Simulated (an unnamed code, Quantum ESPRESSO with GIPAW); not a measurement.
# From a shielding tensor to span, skew and asymmetry: 35Cl in Na3YCl6

A GIPAW calculation (PBEsol, plane-wave PAW, Quantum ESPRESSO with GIPAW in a patched development version; no macroscopic shape term) gives this shielding tensor, in ppm and Cartesian axes, for one Cl site of Na3YCl6 (atom 2; bound to YNa3; site symmetry 1):

```
    697.05      -76.30      -59.06
    -75.31      803.06      115.02
    -56.37      113.18      759.78
```

The cell is the R-3 form of a database entry, atoms and cell relaxed, static and at 0 K.

Reference lines, from the same functional and files: 35Cl: δ = (909.6 − σ) / 1.084, zero at aqueous Cl-, fitted to 5 measured values, from AlCl3, CuCl, KCl, LiCl and NaCl, with a scatter of 4.3 ppm r.m.s., with σ taken with the shape term of a sphere (8.0 ppm here). Kinds of site that fitted badly were split off after the misses were seen, so the scatter is that of the points kept.

**Task.** Find the isotropic shielding, the principal values, span and skew, and the reduced anisotropy and asymmetry, and turn them into shifts.

1. The isotropic value is a third of the trace: (697.05 + 803.06 + 759.78) / 3 = 753.3 ppm.

2. Line positions depend to first order on the symmetric part alone, (σ + σᵀ)/2. The antisymmetric part, at most 1.3 ppm here, drops out. Less the isotropic value, the symmetric part is

```
    -56.25      -75.81      -57.72
    -75.81       49.76      114.10
    -57.72      114.10        6.48
```

3. For this traceless matrix D, let p = tr(D²)/6 = 8312 and q = det(D)/2 = 754747. With φ = arccos(q / p^(3/2)) / 3 = 1.73°, the eigenvalues are 2√p cos(φ + 120°·m): 182.3, -86.4 and -95.9. So σ11 = 657.4, σ22 = 666.9 and σ33 = 935.6 ppm.

4. Span Ω = σ33 − σ11 = 278.2 ppm. Skew κ = 3(σ_iso − σ22)/Ω = 0.93.

5. In the Haeberlen order, zz is the value farthest from σ_iso (935.6), yy the nearest (666.9). The reduced anisotropy is σ_zz − σ_iso = 182.3 ppm and η = (σ_yy − σ_xx)/(σ_zz − σ_iso) = 0.05.

6. On the shift scale δ = (909.6 − σ − 8.0) / 1.084: δ_iso = 136.8 ppm, δ11 = 225.3, δ22 = 216.5, δ33 = -31.4 ppm. From the shielding alone, a static powder pattern of a rigid site has its edges at δ11 and δ33 and its peak at δ22; the quadrupolar coupling of this nucleus reshapes it and can swamp it. The line's scatter, 4.3 ppm, is the least error to expect on δ_iso. The slope was fitted to isotropic values, so its use on principal values is an assumption. The sphere's term is a rough estimate taken as isotropic; its anisotropy can move the principal values by a few ppm, most in hexagonal and trigonal cells, where this build's susceptibility is unreliable.

Measured cost of this study's runs, whether or not they are used above (PBEsol, Na3YCl6, 10 atoms, k-mesh 3×3×3, cutoff 75 Ry), all on 4 MPI ranks of AMD EPYC 9R45 (Zen 5), shared host:

| program | run | wall time |
| --- | --- | --- |
| Quantum ESPRESSO | SCF | 55 s |
| Quantum ESPRESSO's gipaw.x | NMR shieldings | 8.4 min |

Each time is that of one step. Some steps read the files of earlier runs, which need not all be listed here.

[Banner, clock, file and message-heading lines were taken out of the pw.x and gipaw.x logs.]

[Logs are printed without paths, hosts, clocks, repeated set-up lines and the standing remarks that a program may print on its own settings, such as how far it seeks lower states.]

[Hosts, paths, dates, database ids (printed as entryN), source tags and the programs' standing remarks are cut or masked in the printed files.]

[This study's Quantum ESPRESSO runs used a patched development version (8.0dev).]
